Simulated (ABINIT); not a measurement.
Two runs on SiC (Moissanite).

```xyz
4
Lattice="3.0760 0.0000 0.0000 -1.5380 2.6639 0.0000 0.0000 0.0000 5.0480" Properties=species:S:1:pos:R:3 pbc="T T T"
Si    0.0000    1.7759    0.0000
Si    1.5380    0.8880    2.5240
C     0.0000    1.7759    1.9435
C     1.5380    0.8880    4.4675
```

The cell and positions come from the Crystallography Open Database and are kept as given unless a step says otherwise.

The first (ABINIT, G0W0 on LDA, norm-conserving files, 3×3×2 mesh, 58 bands, screening to 130.6 eV, Godby-Needs plasmon pole) moved the gap on the mesh from 2.22 eV to 2.81 eV.

What gap does the second give (ABINIT, evGW0 on LDA, norm-conserving files, 3×3×2 mesh, 58 bands, screening to 130.6 eV, Godby-Needs plasmon pole, carried to self-consistency)?

2.90 eV, that is +0.09 eV from the first. Updating the levels in G widens the gap a little.

The 3×3×2 mesh is coarse for this cell, which bears on the long-range parts of exchange and screening.

Wall times in the study that this comes from, which may hold more runs than are used here (ABINIT, LDA, SiC, 4 atoms, cutoff 37 Ha), all on 4 MPI ranks of Arm Neoverse N1, shared host:

| run | k-mesh | bands | screening cutoff | frequencies | runs | wall time |
| --- | --- | --- | --- | --- | --- | --- |
| SCF | 6×6×4 | – | – | – | 1 | 12 s |
| states at fixed density | 3×3×2 | 62 | – | – | 1 | 15 s |
| screening | 3×3×2 | 58 | 4.8 Ha | plasmon pole | 1 | 7 s |
| G0W0 self-energy | 3×3×2 | 58 | 4.8 Ha | plasmon pole | 1 | 6.3 s |
| evGW0 self-energy, one cycle | 3×3×2 | 58 | 4.8 Ha | plasmon pole | 3 | 27 to 28 s each |

Each time is that of one step. Some steps read the files of earlier runs, which need not all be listed here.

[Paths, hosts, dates, memory and timing lines, banners, echoed tables and standing remarks are left out of the program output.]

[Logs are printed without paths, hosts, clocks, repeated set-up lines and the standing remarks that a program may print on its own settings, such as how far it seeks lower states.]

[Runs of the session that timed out or met a known fault of the program may be left out.]

[Hosts, paths, dates, database ids (printed as entryN), source tags and the programs' standing remarks are cut or masked in the printed files.]

[G0W0 gaps are taken among the corrected bands and points alone; a level outside them can change the order at an edge.]

[Where the unnamed code stands beside ABINIT at settings called matched, ABINIT's density can come from a denser mesh and the files from another edition; pairs whose starting gaps differed by over 0.03 eV were left out, so agreement reads better than it is.]
